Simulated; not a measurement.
# TlGaSe2 (I4/mcm): the gap up the ladder of methods, part 2 of 2

Wanted: a ladder of band gaps for TlGaSe2 (I4/mcm), from density functionals to G0W0.

Density functionals, hybrids and G0W0, plane waves, PAW. Known limits of the many-body steps: finite bands, screening cutoff and k mesh; no spin-orbit coupling in G0W0; d shells not analysed.

So far. Step 5 (r2SCAN on the 6×6×6 mesh): Over mesh and listed points the gap is 0.815 eV, direct, at k = (-0.500, 0.500, 0.500). r2SCAN against LDA: 0.815 − 0.333 = +0.482 eV. The runs also differ in plane-wave cutoff (420 eV and 500 eV), so how much of this comes from the functional alone is not known. Step 6 (HSE06 on the 4×4×4 mesh): Over mesh and listed points the gap is 0.985 eV, from k = (0.409, 0.409, -0.409) to k = (-0.500, 0.500, 0.500).

In doubt: masses and optical values from hybrid runs of this build are listed as unsure (step 10), which bears on the screening that GW takes from such a start.

## Step 7: PBE0 on the 4×4×4 mesh

PBE0 mixes in a quarter of exact exchange at all distances.

This step: DFT, PBE0, plane waves, PAW.

Contents of input.yaml:

```yaml
crystal:
  lattice:
    - [-4.0265, 4.0265, 3.2085]
    - [4.0265, -4.0265, 3.2085]
    - [4.0265, 4.0265, -3.2085]
  atoms:
    - { symbol: Tl, position: [0.25, 0.25, 0.0] }
    - { symbol: Tl, position: [0.75, 0.75, 0.0] }
    - { symbol: Ga, position: [0.75, 0.25, 0.5] }
    - { symbol: Ga, position: [0.25, 0.75, 0.5] }
    - { symbol: Se, position: [0.657, 0.157, 0.814] }
    - { symbol: Se, position: [0.157, 0.343, 0.5] }
    - { symbol: Se, position: [0.343, 0.843, 0.186] }
    - { symbol: Se, position: [0.843, 0.657, 0.5] }
kpoints:
  mp_grid: { grid: [4, 4, 4] }
  band_path:
    path:
      - [0.0, 0.0, 0.0]
      - [0.0, 0.0, 0.5]
      - [-0.5, 0.5, 0.5]
      - [0.4087408455, 0.4087408455, -0.4087408455]
      - [-0.4087408455, 0.5912591545, 0.4087408455]
      - [0.25, 0.25, 0.25]
      - [0.0, 0.5, 0.0]
      - [-0.4543704227, 0.5456295773, 0.4543704227]
    npoints: 1
hamiltonian:
  xc: pbe0
scf:
  occupations: { method: fixed }
  n_extra_bands: 6
output:
  forces: true
  stress: true
  eigenvalues: true
```

Launch:

```bash
$ dft run input.yaml --threads 3 --pin off --max-ram 64512MiB --backend cuda --events-out ev --progress --plain --runs-dir out --devices 1 --max-vram 24GiB  # rebuilt from the run's record
```

Numbers of over 12 decimals in the logs are rounded to 6 here.

What it wrote:

```text
[...]
GPUs: using 1 of 1 available (devices: 1).
[...]
GPU FFT provider: cuFFT
GPU libraries: cuBLAS 13.8.2, cuFFT 12.4.0, cuSOLVER 12.3.4
Crystal: 8 atoms, lattice volume = 208.074 Å³
Basis set: ecut = 420 eV, 4047 PW (Γ), exchange–correlation on 90×90×90 points (8 copies of the dense FFT grid, shifted against one another)
[...]
--- Band table (eV; the first three rows and the last of 13) ---
  k-point 0: bands = [... 54 lower, 5.5014, 5.6491, 5.8095, 5.8095, 10.8478, 11.3209, 11.5855, 11.5855, ... 2 higher]
  k-point 1: bands = [... 54 lower, 5.0260, 5.4835, 5.9915, 6.1387, 10.0629, 10.3442, 11.1489, 12.3450, ... 2 higher]
  k-point 2: bands = [... 54 lower, 5.0806, 5.7348, 5.9190, 6.0708, 9.1804, 10.1708, 10.3657, 11.4163, ... 2 higher]
  k-point 12: bands = [... 54 lower, 4.9728, 4.9728, 6.0356, 6.8372, 8.4358, 11.2901, 11.5750, 11.5750, ... 2 higher]
[key lines of the parts left out:]
Free energy (F): -52343.171266 eV
Fermi energy:    6.837182 eV
P = ⅓ Tr σ = 2.1994 GPa (21.994 kbar)
```

Elapsed: 68 s, on 1 × NVIDIA H100 80GB HBM3 (shared by 3 runs) with 3 threads of AMD EPYC 7R13 (Zen 3), shared host; peak memory 4.2 GiB.

This step gave:

```yaml
gap: 1.594 eV
valence_top_at: Z
conduction_bottom_at: M
least_direct_gap: 1.599 eV
exact_exchange_fraction: 0.25
```

Over mesh and listed points the gap is 1.594 eV, from k = (0.409, 0.409, -0.409) to k = (-0.500, 0.500, 0.500). The least direct gap found is 1.599 eV, at k = (-0.500, 0.500, 0.500). On the 4×4×4 mesh alone the same run gives 1.599 eV, so that mesh misses an edge of PBE0: 1.599 − 1.594 = +0.005 eV. PBE0 against HSE06: 1.594 − 0.985 = +0.609 eV, with the same mesh, files and cutoff, and both edges at the same k points. The program's warnings for this run: stress exchange threshold loose; stress scf threshold loose.

## Step 8: DDH-PBE0 on the 4×4×4 mesh

The input asks for a share of exact exchange of one over the crystal's ε∞, which the program works out first.

This step: DFT, dielectric-dependent PBE0 (fraction 1/eps_inf of PBE), plane waves, PAW.

Edit input.yaml of step 7 so:

```diff
@@ -14,2 +14,3 @@
     - { symbol: Se, position: [0.843, 0.657, 0.5] }
+  host: atoms
 kpoints:
@@ -28,3 +29,6 @@
 hamiltonian:
-  xc: pbe0
+  xc:
+    exchange: pbe
+    correlation: pbe
+    exx: { coeff: inverse_dielectric }
 scf:
```

What it wrote:

```text
[...]
the fraction of exact exchange is that of a crystal of Tl2Ga2Se4
GPUs: using 1 of 1 available (devices: 1).
[...]
a weight of exact exchange comes from the crystal, and the text's number only plans the run
Solving k-mesh 2×2×2 for the fraction of exact exchange
[...]
--- Band table (eV; the first three rows and the last of 13) ---
  k-point 0: bands = [... 54 lower, 6.0991, 6.1731, 6.3529, 6.3529, 10.5396, 10.8857, 11.2456, 11.2456, ... 2 higher]
  k-point 1: bands = [... 54 lower, 5.6213, 6.0148, 6.5158, 6.6779, 9.8034, 10.0010, 10.7160, 11.9652, ... 2 higher]
  k-point 2: bands = [... 54 lower, 5.6199, 6.3120, 6.4217, 6.5941, 8.9547, 9.8439, 9.9828, 11.0765, ... 2 higher]
  k-point 12: bands = [... 54 lower, 5.5693, 5.5693, 6.5930, 7.2820, 8.2177, 10.8276, 11.2203, 11.2203, ... 2 higher]
[key lines of the parts left out:]
Free energy (F): -52338.431076 eV
Fermi energy:    7.281974 eV
P = ⅓ Tr σ = 3.0117 GPa (30.117 kbar)
```

Elapsed: 89 s, on 1 × NVIDIA H100 80GB HBM3 (shared by 3 runs) with 3 threads; peak memory 4.3 GiB; 3.6 min of CPU time.

This step gave:

```
gap                     : 0.9348 eV
valence top at          : k = (-0.454, 0.546, 0.454)
conduction bottom at    : M
least direct gap        : 0.9357 eV
exact-exchange fraction : 0.1073
```

Over mesh and listed points the gap is 0.935 eV, from k = (-0.454, 0.546, 0.454) to k = (-0.500, 0.500, 0.500), and equal within 1 meV to the least direct gap at k = (-0.500, 0.500, 0.500). DDH-PBE0 against PBE0: 0.935 − 1.594 = −0.659 eV. Mesh, set of files and cutoff are the same, but the valence top lies at another k point, so this need not be the shift of one pair of states. The program's warnings for this run: stress exchange threshold loose; stress scf threshold loose.

## Step 9: G0W0@PBE, 4×4×4 mesh, 956 empty bands, screening to 160 eV

G0W0 replaces the xc potential by a self-energy built once from the orbitals of the start. Levels are corrected in the window of bands that the input names, at points of the mesh.

This step: G0W0 on PBE, plane waves, PAW.

Contents of input.yaml:

```yaml
crystal:
  lattice:
    - [-4.0265, 4.0265, 3.2085]
    - [4.0265, -4.0265, 3.2085]
    - [4.0265, 4.0265, -3.2085]
  atoms:
    - { symbol: Tl, position: [0.25, 0.25, 0.0] }
    - { symbol: Tl, position: [0.75, 0.75, 0.0] }
    - { symbol: Ga, position: [0.75, 0.25, 0.5] }
    - { symbol: Ga, position: [0.25, 0.75, 0.5] }
    - { symbol: Se, position: [0.657, 0.157, 0.814] }
    - { symbol: Se, position: [0.157, 0.343, 0.5] }
    - { symbol: Se, position: [0.343, 0.843, 0.186] }
    - { symbol: Se, position: [0.843, 0.657, 0.5] }
kpoints:
  mp_grid: { grid: [4, 4, 4] }
hamiltonian:
  xc: pbe
scf:
  occupations: { method: fixed }
gw:
  n_empty_bands: 956
  ecut_chi: 160.0
  qp_bands: [v2, c2]
  qp_kpoints: band_edges
  screening: { model: contour_deformation }
```

What it wrote:

```text
GPUs: using 1 of 1 available (devices: 1).
[...]
GPU FFT provider: cuFFT
GPU libraries: cuBLAS 13.8.2, cuFFT 12.4.0, cuSOLVER 12.3.4
Crystal: 8 atoms, lattice volume = 208.074 Å³
Basis set: ecut = 420 eV, 4047 PW (Γ)
Bands: 70, of which v1, the nominal top of the filled ones, is band 58 counted from 1 (57 counted from 0)
Symmetry: 16 space group operations
[...]
k-points: 13 of 64
[...]
2    60      9.6113    -8.4309    -3.5741   -12.0615  0.7927     9.6679     9.6678  root
[...]
12    57      6.9973   -17.2651     1.8731   -14.6553  0.7404     6.2468     6.2607  root
    12    58      7.6064   -17.5593     1.0871   -15.7321  0.7597     6.8558     6.8663  root
    12    59      8.0701    -8.4330    -3.0568   -11.4502  0.7937     8.0306     8.0305  root
    12    60     10.4869   -10.6113    -4.1052   -14.9418  0.7640    10.7132    10.7122  root
[key lines of the parts left out:]
SCF converged after 7 iterations
Free energy (F): -52335.018325 eV
Fermi energy:    7.606381 eV
```

Elapsed: 70 s, on 1 × NVIDIA H100 80GB HBM3 (shared by 3 runs) with 3 threads; peak memory 4.5 GiB; 2 min of CPU time.

Numbers from this step:

- bands summed: 1014
- RPA ε∞ on this mesh (eigenvalues): 8.738, 8.738, 9.285
- plane waves in the screening matrix: 987
- G0W0 gap over the corrected points: 1.164 eV
- k of the valence top: -0.5, -0.5, -0.5
- k of the conduction bottom: -0.5, -0.5, -0.5
- starting gap on the mesh: 0.4638 eV
- Z at the valence top: 0.7597
- Z at the conduction bottom: 0.7937
- least direct G0W0 gap over the corrected points: 1.164 eV

Over 9 of 13 irreducible mesh points the G0W0 gap is 1.164 eV, direct, at k = (-0.500, -0.500, -0.500). The PBE gap of this run on the mesh is 0.464 eV. The two states that bound the G0W0 gap lie that far apart at the start, so the correction of the gap is 1.164 − 0.464 = +0.700 eV.

## Step 10: G0W0@HSE06, 4×4×4 mesh, 956 empty bands, screening to 160 eV

This step: G0W0 on HSE06, plane waves, PAW.

Edit input.yaml of step 9 so:

```diff
@@ -17,3 +17,3 @@
 hamiltonian:
-  xc: pbe
+  xc: hse06
 scf:
```

What it wrote:

```text
GPUs: using 1 of 1 available (devices: 1).
[...]
GPU FFT provider: cuFFT
GPU libraries: cuBLAS 13.8.2, cuFFT 12.4.0, cuSOLVER 12.3.4
Crystal: 8 atoms, lattice volume = 208.074 Å³
Basis set: ecut = 420 eV, 4047 PW (Γ)
Bands: 70, of which v1, the nominal top of the filled ones, is band 58 counted from 1 (57 counted from 0)
Symmetry: 16 space group operations
[...]
k-points: 13 of 64
[...]
2    59      8.8865    -8.6438    -3.0908   -11.7063  0.8106     8.8582     8.8582  root
     2    60      9.8745    -8.0218    -3.5191   -11.5140  0.8159     9.8477     9.8477  root
[...]
12    57      6.3897   -17.2650     1.7016   -15.2092  0.7707     6.0336     6.0355  root
    12    58      7.1688   -17.4974     0.9314   -16.0954  0.7887     6.6954     6.6981  root
    12    59      8.1544    -8.1751    -3.0401   -11.1990  0.8169     8.1383     8.1383  root
    12    60     10.9355   -10.2202    -3.9718   -14.2321  0.7933    10.9756    10.9756  root
[key lines of the parts left out:]
Free energy (F): -52349.313034 eV
Fermi energy:    7.168775 eV
```

Wall time 3.3 min (1 × NVIDIA H100 80GB HBM3 (shared by 3 runs) with 3 threads); peak memory 5.1 GiB; 4.9 min of CPU time.

Numbers from this step:

```yaml
bands_summed: 1014
rpa_eps_infinity_on_this_mesh_eigenvalues: 6.567, 6.567, 7.298
plane_waves_in_the_screening_matrix: 987
g0w0_gap_over_the_corrected_points: 1.440 eV
k_of_the_valence_top: -0.5, -0.5, -0.5
k_of_the_conduction_bottom: -0.5, -0.5, -0.5
starting_gap_on_the_mesh: 0.9857 eV
z_at_the_valence_top: 0.7887
z_at_the_conduction_bottom: 0.8169
least_direct_g0w0_gap_over_the_corrected_points: 1.440 eV
```

Over 9 of 13 irreducible mesh points the G0W0 gap is 1.440 eV, direct, at k = (-0.500, -0.500, -0.500). The HSE06 gap of this run on the mesh is 0.986 eV. The two states that bound the G0W0 gap lie that far apart at the start, so the correction of the gap is 1.440 − 0.986 = +0.454 eV. G0W0@HSE06 against G0W0@PBE with 1014 bands: 1.440 − 1.164 = +0.276 eV, with the same mesh, files and cutoffs, and both edges at the same k points.

## Step 11: G0W0@r2SCAN, 4×4×4 mesh, 956 empty bands, screening to 160 eV

This step: G0W0 on r2SCAN, plane waves, PAW.

Edit input.yaml of step 10 so:

```diff
@@ -17,3 +17,3 @@
 hamiltonian:
-  xc: hse06
+  xc: r2scan
 scf:
```

What it wrote:

```text
GPUs: using 1 of 1 available (devices: 1).
[...]
GPU FFT provider: cuFFT
GPU libraries: cuBLAS 13.8.2, cuFFT 12.4.0, cuSOLVER 12.3.4
Crystal: 8 atoms, lattice volume = 208.074 Å³
Basis set: ecut = 500 eV, 5271 PW (Γ), exchange–correlation on 192×192×192 points (64 copies of the dense FFT grid, shifted against one another)
Bands: 70, of which v1, the nominal top of the filled ones, is band 58 counted from 1 (57 counted from 0)
[...]
2    60      9.7847    -9.4076    -3.6830   -13.3204  0.7915    10.0153    10.0146  root
[...]
12    57      6.6905   -17.3630     1.8230   -15.0289  0.7558     6.1743     6.1794  root
    12    58      7.3362   -17.6616     1.0552   -16.0661  0.7741     6.7916     6.7960  root
    12    59      8.1501    -8.3075    -3.0665   -11.3663  0.8057     8.1424     8.1424  root
    12    60     10.5614   -10.4904    -4.0439   -14.8574  0.7798    10.8861    10.8844  root
[key lines of the parts left out:]
SCF converged after 8 iterations
Free energy (F): -52415.618814 eV
Fermi energy:    7.336246 eV
```

Run time: 75 s. Hardware: 1 × NVIDIA H100 80GB HBM3 (shared by 3 runs) with 3 threads; peak memory 5 GiB.

This step gave:

* bands summed: 1014
* RPA ε∞ on this mesh (eigenvalues): 7.176, 7.176, 7.931
* plane waves in the screening matrix: 987
* G0W0 gap over the corrected points: 1.346 eV
* k of the valence top: -0.5, -0.5, -0.5
* k of the conduction bottom: -0.5, -0.5, -0.5
* starting gap on the mesh: 0.8138 eV
* Z at the valence top: 0.7741
* Z at the conduction bottom: 0.8057
* least direct G0W0 gap over the corrected points: 1.346 eV

Over 9 of 13 irreducible mesh points the G0W0 gap is 1.346 eV, direct, at k = (-0.500, -0.500, -0.500). The r2SCAN gap of this run on the mesh is 0.814 eV. The two states that bound the G0W0 gap lie that far apart at the start, so the correction of the gap is 1.346 − 0.814 = +0.532 eV. G0W0@r2SCAN against G0W0@HSE06 with 1014 bands: 1.346 − 1.440 = −0.094 eV. The runs also differ in plane-wave cutoff (420 eV and 500 eV), so how much of this comes from the start alone is not known.

## Step 12: All levels together

Each gap is the least one over the points named; times are wall times on shared hosts, not benchmarks. A G0W0 time includes the run's own self-consistent start. Runs with listed points see these and the mesh alone, so an edge that moves elsewhere is missed. Rows marked * are further runs, not shown as steps, whose inputs differ from the G0W0 step on the same start in the columns given; solver thresholds can differ too. Symmetry makes (-0.500, 0.500, 0.500) and (-0.500, -0.500, -0.500) one point.

| level | mesh | files, cutoff | bands summed, screening | points | gap (eV) | valence top | conduction bottom | least direct gap (eV) | time |
| --- | --- | --- | --- | --- | --- | --- | --- | --- | --- |
| LDA | 6×6×6 | soft_2 PAW, 420 eV | - | mesh and listed points | 0.333 | (-0.500, 0.500, 0.500) | (-0.500, 0.500, 0.500) | 0.333 | 17 s |
| PBE | 6×6×6 | soft_2 PAW, 420 eV | - | mesh and path | 0.465 | (-0.454, 0.546, 0.454) | (-0.500, 0.500, 0.500) | 0.465 | 10 s |
| PBE+SOC | 6×6×6 | soft_2 PAW, 420 eV | - | mesh and listed points | 0.280 | (-0.454, 0.546, 0.454) | (-0.500, 0.500, 0.500) | 0.281 | 7 s |
| r2SCAN | 6×6×6 | soft_2 PAW, 500 eV | - | mesh and listed points | 0.815 | (-0.500, 0.500, 0.500) | (-0.500, 0.500, 0.500) | 0.815 | 5.1 s |
| HSE06 | 4×4×4 | soft_2 PAW, 420 eV | - | mesh and listed points | 0.985 | (0.409, 0.409, -0.409) | (-0.500, 0.500, 0.500) | 0.986 | 71 s |
| PBE0 | 4×4×4 | soft_2 PAW, 420 eV | - | mesh and listed points | 1.594 | (0.409, 0.409, -0.409) | (-0.500, 0.500, 0.500) | 1.599 | 68 s |
| DDH-PBE0 | 4×4×4 | soft_2 PAW, 420 eV | - | mesh and listed points | 0.935 | (-0.454, 0.546, 0.454) | (-0.500, 0.500, 0.500) | 0.936 | 89 s |
| G0W0@PBE* | 4×4×4 | soft_2 PAW, 420 eV | 396, 80 eV | 9 of 13 irreducible mesh points | 1.023 | (-0.500, -0.500, -0.500) | (-0.500, -0.500, -0.500) | 1.023 | 29 s |
| G0W0@PBE | 4×4×4 | soft_2 PAW, 420 eV | 1014, 160 eV | 9 of 13 irreducible mesh points | 1.164 | (-0.500, -0.500, -0.500) | (-0.500, -0.500, -0.500) | 1.164 | 70 s |
| G0W0@HSE06 | 4×4×4 | soft_2 PAW, 420 eV | 1014, 160 eV | 9 of 13 irreducible mesh points | 1.440 | (-0.500, -0.500, -0.500) | (-0.500, -0.500, -0.500) | 1.440 | 3.3 min |
| G0W0@r2SCAN | 4×4×4 | soft_2 PAW, 500 eV | 1014, 160 eV | 9 of 13 irreducible mesh points | 1.346 | (-0.500, -0.500, -0.500) | (-0.500, -0.500, -0.500) | 1.346 | 75 s |

## Step 13: Summary of results

```
LDA, over mesh and listed points                                   : 0.333 eV
PBE, over mesh and path                                            : 0.465 eV
PBE+SOC, over mesh and listed points                               : 0.280 eV
r2SCAN, over mesh and listed points                                : 0.815 eV
HSE06, over mesh and listed points                                 : 0.985 eV
PBE0, over mesh and listed points                                  : 1.594 eV
DDH-PBE0, over mesh and listed points                              : 0.935 eV
G0W0@PBE (1014 bands, 4×4×4), over 9 of 13 irreducible mesh points : 1.164 eV
G0W0@HSE06, over 9 of 13 irreducible mesh points                   : 1.440 eV
G0W0@r2SCAN, over 9 of 13 irreducible mesh points                  : 1.346 eV
known limits                                                       : finite bands, screening cutoff and k mesh; no spin-orbit coupling in G0W0; d shells not analysed
```

The rows run from 0.280 eV (PBE+SOC) to 1.594 eV (PBE0). They differ in mesh, plane-wave cutoff, bands and screening cutoff of G0W0 and the points over which the gap was sought as well as in level, so only pairs that share these are like for like. PBE+SOC against PBE: 0.280 − 0.465 = −0.185 eV, with the same mesh, set of files (read in its fully relativistic form for the spin-orbit run) and cutoff, and both edges at the same k points. The spin-orbit run sees mesh and listed points alone, so its gap is an upper bound: the coupling can move an edge off these points, and the change over the zone, its sign included where it is small, is not known. PBE0 against HSE06: 1.594 − 0.985 = +0.609 eV, with the same mesh, files and cutoff, and both edges at the same k points. G0W0@HSE06 against G0W0@PBE with 1014 bands: 1.440 − 1.164 = +0.276 eV, with the same mesh, files and cutoffs, and both edges at the same k points. The dielectric-dependent hybrid took 0.107 of exact exchange, against 0.25 in PBE0. G0W0@PBE (1014 bands, 4×4×4) moves the gap of its own start on the mesh by 1.164 − 0.464 = +0.700 eV, between the same two levels. Over mesh and path, PBE puts the valence top at k = (-0.454, 0.546, 0.454), which is no corrected point. The start's gap on the mesh of the G0W0 run, 0.464 eV, is no wider than the 0.465 eV found there (the runs differ in mesh (6×6×6 and 4×4×4)), so it is not shown that this mesh misses an edge. Levels at other points were not corrected, so a lower G0W0 gap elsewhere in the zone is not ruled out. G0W0@HSE06 moves the gap of its own start on the mesh by 1.440 − 0.986 = +0.454 eV, between the same two levels. Over mesh and listed points, HSE06 puts the valence top at k = (0.409, 0.409, -0.409), where no G0W0 correction was computed. The G0W0 gap over the whole zone is therefore not known from this run; at its settings it can only be equal to or under the 1.440 eV found, and no correction is carried over from another point. For the start itself the gap is 0.985 eV over mesh and listed points and 0.986 eV on the mesh of the G0W0 run. G0W0@r2SCAN moves the gap of its own start on the mesh by 1.346 − 0.814 = +0.532 eV, between the same two levels. Both edges that r2SCAN shows over mesh and listed points lie at k points where levels were corrected. Levels at other points were not corrected, so a lower G0W0 gap elsewhere in the zone is not ruled out. What spin-orbit coupling does to the G0W0 levels was not computed, so no sum with the G0W0 gap is formed. For G0W0@PBE: from 396 bands and 80 eV to 1014 bands and 160 eV the gap moves by 1.164 − 1.023 = +0.141 eV; bands and screening cutoff rise together, so their parts are not told apart. Two runs can't test a law of convergence, so the limit is not known. The other G0W0 rows are shown at one basis each (1014 bands), so their distance from the limit is not known here. The G0W0 runs are scalar-relativistic. One-shot GW is known to converge slowly in bands for compounds with shallow d shells. The cell holds Ga and Tl; the filling of the d shell and its place against the gap were not analysed here. No pair of G0W0 runs that differ in the mesh alone is shown (4×4×4 is a supercell whose nearest images lie 26 Å apart), so the error from the mesh is not known here. G0W0 is shown with one set of atomic data (soft_2 PAW), so the error from the files is not known here.

[Paths, hosts, dates, memory and timing lines, banners, echoed tables and standing remarks are left out of the program output.]

[Logs are printed without paths, hosts, clocks, repeated set-up lines and the standing remarks that a program may print on its own settings, such as how far it seeks lower states.]

[Runs of the session that timed out or met a known fault of the program may be left out.]

[Cells called generated may have been cut or substituted from an entry of the Crystallography Open Database or the Materials Project.]

[Hosts, paths, dates, database ids (printed as entryN), source tags and the programs' standing remarks are cut or masked in the printed files.]

[Where an RPA ε∞ is given, it is that of the G0W0 mesh and is not shown converged in it. Names of k-points follow the symmetry that the program found, which can be lower than the space group named. Band edges on a path are those of the sampled points; other points can move an edge, and change direct to indirect where valleys lie close.]

[Hybrid gaps are those of their k-mesh and are not shown converged in it.]
